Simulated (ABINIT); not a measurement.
# Ca2Ge (Fm-3m): G0W0 with ABINIT, start to end

Aim: the G0W0 gap of Ca2Ge (Fm-3m) on LDA, step by step.

Main program and level: ABINIT 10.8.3; LDA and many-body steps on it, plane waves.

### 1. The starting structure

Symmetry: Fm-3m, No. 225, cubic system. The conventional cell has a = 7.187 Å, b = 7.187 Å, c = 7.187 Å, α = 90.00°, β = 90.00°, γ = 90.00°. Nearest to Ca lie 4 Ge at 3.11 Å. Nearest to Ge lie 8 Ca at 3.11 Å. Farther neighbours are not listed.

The cell and positions are those that the Materials Project relaxed with its own functionals (PBE, PBE+U or r2SCAN), kept fixed.

### 2. Ground state

This step: ABINIT 10.8.3; DFT, LDA, plane waves, norm-conserving pseudopotentials.

The ground-state density comes first.

The input, run.abi:

```
acell 3*1.0 Angstrom
rprim 
  -0.000000000000 3.593705330000 3.593705330000
  3.593705330000 -0.000000000000 3.593705330000
  3.593705330000 3.593705330000 -0.000000000000
ntypat 2
znucl 20 32
natom 3
typat 1 1 2
xred 
  0.750000000000 0.750000000000 0.750000000000
  0.250000000000 0.250000000000 0.250000000000
  0.000000000000 0.000000000000 0.000000000000
pp_dirpath "pseudos"
pseudos "Ca.upf, Ge.upf"
ecut 35
ngkpt 6 6 6
nshiftk 1
shiftk 0 0 0
kptopt 1
chksymbreak 0
nband 22
occopt 1
tolvrs 1e-10
nstep 60
prtwf 0
optforces 0
optstress 0
indata_prefix "in"
outdata_prefix "out"
tmpdata_prefix "tmp"
```

Launch:

```bash
$ OMP_NUM_THREADS=1 mpirun -n 4 abinit run.abi > log
```

Numbers of over 12 decimals in the logs are rounded to 6 here.

Output:

```text
.Version 10.8.3 of ABINIT. v10.8.2 released Aug 2026.

 Symmetries : space group Fm -3 m (#225); Bravais cF (face-center cubic)
================================================================================
 Values of the parameters that define the memory need of the present run
     intxc =       0    ionmov =       0      iscf =       7    lmnmax =       6
     lnmax =       6     mgfft =      54  mpssoang =       3    mqgrid =    3001
     natom =       3  nloc_mem =       1    nspden =       1   nspinor =       1
    nsppol =       1      nsym =      48    n1xccc =    2501    ntypat =       2
    occopt =       1   xclevel =       1
-    mband =          22        mffmem =           1         mkmem =           4
       mpw =        6233          nfft =      157464          nkpt =          16
================================================================================
  Rough estimation (10% accuracy) of disk space for files :
================================================================================

--------------------------------------------------------------------------------
------------- Echo of variables that govern the present computation ------------
--------------------------------------------------------------------------------
 -outvars: echo values of preprocessed input variables --------
            acell      1.8897261259E+00  1.8897261259E+00  1.8897261259E+00 Bohr

      chksymbreak           0
             ecut      3.50000000E+01 Hartree
-          fftalg         312

              ixc       -1012
              kpt      0.00000000E+00  0.00000000E+00  0.00000000E+00
                       1.66666667E-01  0.00000000E+00  0.00000000E+00
                       3.33333333E-01  0.00000000E+00  0.00000000E+00
                       5.00000000E-01  0.00000000E+00  0.00000000E+00
                       1.66666667E-01  1.66666667E-01  0.00000000E+00
                       3.33333333E-01  1.66666667E-01  0.00000000E+00
                       5.00000000E-01  1.66666667E-01  0.00000000E+00
                      -3.33333333E-01  1.66666667E-01  0.00000000E+00
                      -1.66666667E-01  1.66666667E-01  0.00000000E+00
   [... 5 further rows ...]
                      -3.33333333E-01  3.33333333E-01  1.66666667E-01
                      -3.33333333E-01  5.00000000E-01  1.66666667E-01
         kptrlatt        6    0    0      0    6    0      0    0    6
          kptrlen      5.76245543E+01
P           mkmem           4
            natom           3
            nband          22
            ngfft          54      54      54
             nkpt          16
            nstep          60
             nsym          48
           ntypat           2
              occ      2.000000  2.000000  2.000000  2.000000  2.000000  2.000000
                       2.000000  2.000000  2.000000  2.000000  2.000000  2.000000
                       2.000000  2.000000  2.000000  2.000000  2.000000  0.000000
                       0.000000  0.000000  0.000000  0.000000
        optforces           0
        optstress           0
            prtwf           0
            rprim     -0.0000000000E+00  3.5937053300E+00  3.5937053300E+00
[...]
spgroup         225

           tolvrs      1.00000000E-10

             xred      7.5000000000E-01  7.5000000000E-01  7.5000000000E-01
[...]
znucl       20.00000   32.00000

================================================================================

 chkinp: Checking input parameters for consistency.

================================================================================
== DATASET  1 ==================================================================
-   mpi_nproc: 4, omp_nthreads: 1 (-1 if OMP is not activated)

--- !DatasetInfo
iteration_state: {dtset: 1, }
dimensions: {natom: 3, nkpt: 16, mband: 22, nsppol: 1, nspinor: 1, nspden: 1, mpw: 6233, }
cutoff_energies: {ecut:  35.0, pawecutdg:  -1.0, }
electrons: {nelect:   3.40000000E+01, charge:   0.00000000E+00, occopt:   1.00000000E+00, tsmear:   1.00000000E-02, }

 Real(R)+Recip(G) space primitive vectors, cartesian coordinates (Bohr,Bohr^-1):
 R(1)=  0.0000000  6.7911189  6.7911189  G(1)= -0.0736256  0.0736256  0.0736256
 R(2)=  6.7911189  0.0000000  6.7911189  G(2)=  0.0736256 -0.0736256  0.0736256
 R(3)=  6.7911189  6.7911189  0.0000000  G(3)=  0.0736256  0.0736256 -0.0736256
 Unit cell volume ucvol=  6.2640323E+02 bohr^3
 Angles (23,13,12)=  6.00000000E+01  6.00000000E+01  6.00000000E+01 degrees

 getcut: wavevector=  0.0000  0.0000  0.0000  ngfft=  54  54  54
         ecut(hartree)=     35.000   => boxcut(ratio)=   2.11197

--- Pseudopotential description ------------------------------------------------
- Ca Generated using ONCVPSP code by D. R. Hamann
- 20.00000  10.00000  180309                  znucl, zion, pspdat
12 -1012 2 -1 1724                            pspcod,pspxc,lmax,lloc,mmax
     nproj     2     2     2
  pspatm : epsatm=   12.51424511
         --- l  ekb(1:nproj) -->
[...]
pspatm: atomic psp has been read  and splines computed

- Ge Generated using ONCVPSP code by D. R. Hamann
- 32.00000  14.00000  201201                  znucl, zion, pspdat
12 -1012 2 -1 1524                            pspcod,pspxc,lmax,lloc,mmax
     nproj     2     2     2
  pspatm : epsatm=   30.29532310
         --- l  ekb(1:nproj) -->
[...]
pspatm: atomic psp has been read  and splines computed

   1.88100965E+03                                ecore*ucvol(ha*bohr**3)
--------------------------------------------------------------------------------

_setup2: Arith. and geom. avg. npw (full set) are    6194.023    6194.005

================================================================================

--- !BeginCycle
iteration_state: {dtset: 1, }
solver: {iscf: 7, nstep: 60, nline: 4, wfoptalg: 0, }
tolerances: {tolvrs: 1.00E-10, }

     iter   Etot(hartree)      deltaE(h)  residm     vres2
 ETOT  1  -164.01960293935    -1.640E+02 8.261E-01 1.338E+03
 ETOT  2  -166.19657673725    -2.177E+00 5.351E-02 4.190E+03
 ETOT  3  -166.54000238966    -3.434E-01 2.996E-02 1.018E+03
 ETOT  4  -166.64799713303    -1.080E-01 1.303E-02 3.869E+01
 ETOT  5  -166.65273300215    -4.736E-03 5.677E-03 3.563E+00
 ETOT  6  -166.65308371441    -3.507E-04 5.694E-03 8.042E-02
 ETOT  7  -166.65309157328    -7.859E-06 2.897E-03 1.036E-02
 ETOT  8  -166.65309236975    -7.965E-07 1.988E-03 1.500E-02
 ETOT  9  -166.65309382720    -1.457E-06 9.053E-04 3.667E-04
 ETOT 10  -166.65309387311    -4.591E-08 9.929E-04 7.417E-07
 ETOT 11  -166.65309387382    -7.164E-10 4.367E-04 1.004E-06
 ETOT 12  -166.65309387398    -1.551E-10 4.783E-04 2.694E-07
 ETOT 13  -166.65309387401    -3.300E-11 2.928E-04 2.795E-09
 ETOT 14  -166.65309387401     1.279E-12 3.000E-04 8.710E-10
 ETOT 15  -166.65309387400     5.258E-12 1.869E-04 2.960E-10
 ETOT 16  -166.65309387402    -1.648E-11 1.847E-04 2.361E-12

 At SCF step   16       vres2   =  2.36E-12 < tolvrs=  1.00E-10 =>converged.

--- !ResultsGS
iteration_state: {dtset: 1, }
comment   : Summary of ground state results
lattice_vectors:
- [ -0.0000000,   6.7911189,   6.7911189, ]
- [  6.7911189,  -0.0000000,   6.7911189, ]
- [  6.7911189,   6.7911189,  -0.0000000, ]
lattice_lengths: [   9.60409,    9.60409,    9.60409, ]
lattice_angles: [ 60.000,  60.000,  60.000, ] # degrees, (23, 13, 12)
lattice_volume:   6.2640323E+02
convergence: {deltae: -1.648E-11, res2:  2.361E-12, residm:  1.847E-04, diffor:  0.000E+00, }
etotal    :  -1.66653094E+02
entropy   :   0.00000000E+00
fermie    :   1.26399375E-01
cartesian_stress_tensor: null
pressure_GPa: null
xred      :
- [  7.5000E-01,   7.5000E-01,   7.5000E-01, Ca]
- [  2.5000E-01,   2.5000E-01,   2.5000E-01, Ca]
- [  0.0000E+00,   0.0000E+00,   0.0000E+00, Ge]
cartesian_forces: null
force_length_stats: {min: null, max: null, mean: null, }

 Integrated electronic density in atomic spheres:
 ------------------------------------------------
 Atom  Sphere_radius  Integrated_density
[...]
2        2.00000          7.58149502
    3        2.00000         11.55149944
================================================================================

 ----iterations are completed or convergence reached----

 Mean square residual over all n,k,spin=   35.649E-07; max=  18.467E-05
 reduced coordinates (array xred) for    3 atoms
       0.750000000000      0.750000000000      0.750000000000
       0.250000000000      0.250000000000      0.250000000000
       0.000000000000      0.000000000000      0.000000000000
 rms dE/dt=  0.0000E+00; max dE/dt=  0.0000E+00; dE/dt below (all hartree)
    1       0.000000000000      0.000000000000      0.000000000000
    2       0.000000000000      0.000000000000      0.000000000000
    3       0.000000000000      0.000000000000      0.000000000000

 cartesian coordinates (angstrom) at end:
    1      5.390558     5.390558     5.390558
    2      1.796853     1.796853     1.796853
    3      0.000000     0.000000     0.000000
 length scales=  1.889726125908  1.889726125908  1.889726125908 bohr
              =  1.000000000000  1.000000000000  1.000000000000 angstroms
 prteigrs : about to open file out_EIG
 Fermi (or HOMO) energy (hartree) =   0.12640   Average Vxc (hartree)=  -0.32943
 Eigenvalues (hartree) for nkpt=  16  k points:
 kpt#   1, nband= 22, wtk=  0.00463, kpt=  0.0000  0.0000  0.0000 (reduced coord)
  -1.35584   -1.35421   -0.70687   -0.70687   -0.70687   -0.70596   -0.70596   -0.66819
  -0.66819   -0.66819   -0.66360   -0.66360   -0.66360   -0.14246    0.11188    0.11188
   0.11188    0.16926    0.19299    0.19299    0.30812    0.30816
 prteigrs : prtvol=0 or 1, do not print more k-points.

--- !EnergyTerms
iteration_state     : {dtset: 1, }
comment             : Components of total free energy in Hartree
kinetic             :  9.32968010972728E+01
hartree             :  5.04537386665974E+01
xc                  : -3.59686042710462E+01
Ewald energy        : -9.13927497086778E+01
psp_core            :  3.00287348631203E+00
local_psp           : -1.46148209551923E+02
non_local_psp       : -3.98969435925553E+01
total_energy        : -1.66653093874020E+02
total_energy_eV     : -4.53486170649370E+03
band_energy         : -2.01332121229138E+01

== END DATASET(S) ==============================================================
================================================================================

 -outvars: echo values of variables after computation  --------
           etotal     -1.6665309387E+02
            nband          22
             nkpt          16
          spgroup         225
 [... the other variables as echoed above ...]

 Calculation completed.
```

Run time: 37 s. Hardware: 4 MPI ranks of Arm Neoverse V1, shared host; peak memory 0.4 GiB; 2.5 min of CPU time.

Numbers from this step:

| Item | Value |
| --- | --- |
| total energy | -4534.8617 eV |
| gap | 0.5483 eV |
| k of the valence top | 0.5, 0.5, 0 |
| k of the conduction bottom | 0.5, 0.5, 0 |
| least direct gap | 0.5483 eV |

The gap is direct, at (0.500, 0.500, 0.000).

### 3. Empty states on the mesh, 2×2×2 mesh, 59 bands

The sums over transitions need many empty states on a uniform mesh; this step solves for them.

Edit run.abi of step 2 so:

```diff
@@ -16,3 +16,3 @@
 ecut 35
-ngkpt 6 6 6
+ngkpt 2 2 2
 nshiftk 1
@@ -21,9 +21,10 @@
 chksymbreak 0
-nband 22
-occopt 1
-tolvrs 1e-10
+iscf -2
+irdden 1
+istwfk *1
+nband 59
+nbdbuf 4
+tolwfr 1e-09
 nstep 60
-prtwf 0
-optforces 0
-optstress 0
+prtvol 0
 indata_prefix "in"
```

Output:

```text
.Version 10.8.3 of ABINIT. v10.8.2 released Aug 2026.

 Symmetries : space group Fm -3 m (#225); Bravais cF (face-center cubic)
[... echo of the input left out ...]
== DATASET  1 ==================================================================
-   mpi_nproc: 4, omp_nthreads: 1 (-1 if OMP is not activated)
-    --> not optimal distribution: autoparal keyword recommended in input file <--

--- !DatasetInfo
iteration_state: {dtset: 1, }
dimensions: {natom: 3, nkpt: 3, mband: 59, nsppol: 1, nspinor: 1, nspden: 1, mpw: 6230, }
cutoff_energies: {ecut:  35.0, pawecutdg:  -1.0, }
electrons: {nelect:   3.40000000E+01, charge:   0.00000000E+00, occopt:   1.00000000E+00, tsmear:   1.00000000E-02, }

 Real(R)+Recip(G) space primitive vectors, cartesian coordinates (Bohr,Bohr^-1):
 R(1)=  0.0000000  6.7911189  6.7911189  G(1)= -0.0736256  0.0736256  0.0736256
 R(2)=  6.7911189  0.0000000  6.7911189  G(2)=  0.0736256 -0.0736256  0.0736256
 R(3)=  6.7911189  6.7911189  0.0000000  G(3)=  0.0736256  0.0736256 -0.0736256
 Unit cell volume ucvol=  6.2640323E+02 bohr^3
 Angles (23,13,12)=  6.00000000E+01  6.00000000E+01  6.00000000E+01 degrees

 getcut: wavevector=  0.0000  0.0000  0.0000  ngfft=  54  54  54
         ecut(hartree)=     35.000   => boxcut(ratio)=   2.11197

--- Pseudopotential description ------------------------------------------------
- Ca Generated using ONCVPSP code by D. R. Hamann
- 20.00000  10.00000  180309                  znucl, zion, pspdat
12 -1012 2 -1 1724                            pspcod,pspxc,lmax,lloc,mmax
     nproj     2     2     2
  pspatm : epsatm=   12.51424511
         --- l  ekb(1:nproj) -->
             0   10.026170    0.975458
             1    2.942990    0.445396
             2   -3.490458   -1.115963
 pspatm: atomic psp has been read  and splines computed

- Ge Generated using ONCVPSP code by D. R. Hamann
- 32.00000  14.00000  201201                  znucl, zion, pspdat
12 -1012 2 -1 1524                            pspcod,pspxc,lmax,lloc,mmax
     nproj     2     2     2
  pspatm : epsatm=   30.29532310
         --- l  ekb(1:nproj) -->
[...]
pspatm: atomic psp has been read  and splines computed

--------------------------------------------------------------------------------

================================================================================
 prteigrs : about to open file out_EIG
 Non-SCF case, kpt    1 (  0.00000  0.00000  0.00000), residuals and eigenvalues=
  4.56E-10  9.57E-10  3.39E-10  3.76E-10  9.39E-10  6.17E-10  6.60E-10  2.23E-10
  3.99E-10  5.33E-10  4.62E-10  7.10E-10  8.90E-10  6.04E-10  1.21E-10  1.84E-10
  2.61E-10  4.23E-10  5.66E-10  7.51E-10  2.22E-10  4.58E-10  6.69E-10  2.22E-10
[...]
-1.3558E+00 -1.3542E+00 -7.0687E-01 -7.0687E-01 -7.0687E-01 -7.0596E-01
 -7.0596E-01 -6.6819E-01 -6.6819E-01 -6.6819E-01 -6.6360E-01 -6.6360E-01
 -6.6360E-01 -1.4246E-01  1.1188E-01  1.1188E-01  1.1188E-01  1.6926E-01
[...]
8.1699E-01  8.1699E-01  8.5671E-01  8.5671E-01  8.5671E-01  8.8440E-01
  8.8440E-01  1.0253E+00  1.0253E+00  1.0253E+00  1.0482E+00  1.0482E+00
  1.0482E+00  1.0674E+00  1.0680E+00  1.0682E+00  1.0690E+00
 prteigrs : prtvol=0 or 1, do not print more k-points.

--- !ResultsGS
iteration_state: {dtset: 1, }
comment   : Summary of ground state results
lattice_vectors:
- [ -0.0000000,   6.7911189,   6.7911189, ]
- [  6.7911189,  -0.0000000,   6.7911189, ]
- [  6.7911189,   6.7911189,  -0.0000000, ]
lattice_lengths: [   9.60409,    9.60409,    9.60409, ]
lattice_angles: [ 60.000,  60.000,  60.000, ] # degrees, (23, 13, 12)
lattice_volume:   6.2640323E+02
convergence: {deltae:  0.000E+00, res2:  0.000E+00, residm:  9.997E-10, diffor:  0.000E+00, }
etotal    :  -1.66653094E+02
entropy   :   0.00000000E+00
fermie    :   1.26399375E-01
cartesian_stress_tensor: null
pressure_GPa: null
xred      :
- [  7.5000E-01,   7.5000E-01,   7.5000E-01, Ca]
- [  2.5000E-01,   2.5000E-01,   2.5000E-01, Ca]
- [  0.0000E+00,   0.0000E+00,   0.0000E+00, Ge]
cartesian_forces: null
force_length_stats: {min: null, max: null, mean: null, }

 Integrated electronic density in atomic spheres:
 ------------------------------------------------
 Atom  Sphere_radius  Integrated_density
[...]
================================================================================

 ----iterations are completed or convergence reached----

 Mean square residual over all n,k,spin=   50.977E-11; max=  99.975E-11
 reduced coordinates (array xred) for    3 atoms
[...]
0.000000000000      0.000000000000      0.000000000000

 cartesian coordinates (angstrom) at end:
    1      5.390558     5.390558     5.390558
    2      1.796853     1.796853     1.796853
    3      0.000000     0.000000     0.000000
 length scales=  1.889726125908  1.889726125908  1.889726125908 bohr
              =  1.000000000000  1.000000000000  1.000000000000 angstroms
 prteigrs : about to open file out_EIG
 Eigenvalues (hartree) for nkpt=   3  k points:
 kpt#   1, nband= 59, wtk=  0.12500, kpt=  0.0000  0.0000  0.0000 (reduced coord)
[...]
0.74219    0.81699    0.81699    0.81699    0.85671    0.85671    0.85671    0.88440
   0.88440    1.02532    1.02532    1.02532    1.04820    1.04820    1.04820    1.06743
   1.06798    1.06825    1.06901
 prteigrs : prtvol=0 or 1, do not print more k-points.

== END DATASET(S) ==============================================================
================================================================================

 -outvars: echo values of variables after computation  --------
            nband          59
             nkpt           3
          spgroup         225
 [... the other variables as echoed above ...]

 Calculation completed.
```

Elapsed: 17 s, on 4 MPI ranks; peak memory 0.3 GiB.

Numbers from this step:

| Quantity | Value |
| --- | --- |
| gap | 0.5483 eV |
| k of the valence top | 0.5, 0.5, 0 |
| k of the conduction bottom | 0.5, 0.5, 0 |
| least direct gap | 0.5483 eV |
| k points computed | 3 |
| lowest point of the top converged band, above the valence top | 23.17 eV |

On this mesh the gap is 0.548 eV.

(Part 1 of 2 ends here.)

[Paths, hosts, dates, memory and timing lines, banners, echoed tables and standing remarks are left out of the program output.]

[Logs are printed without paths, hosts, clocks, repeated set-up lines and the standing remarks that a program may print on its own settings, such as how far it seeks lower states.]

[Runs of the session that timed out or met a known fault of the program may be left out.]

[Hosts, paths, dates, database ids (printed as entryN), source tags and the programs' standing remarks are cut or masked in the printed files.]

[G0W0 gaps are taken among the corrected bands and points alone; a level outside them can change the order at an edge.]

[Where the unnamed code stands beside ABINIT at settings called matched, ABINIT's density can come from a denser mesh and the files from another edition; pairs whose starting gaps differed by over 0.03 eV were left out, so agreement reads better than it is.]
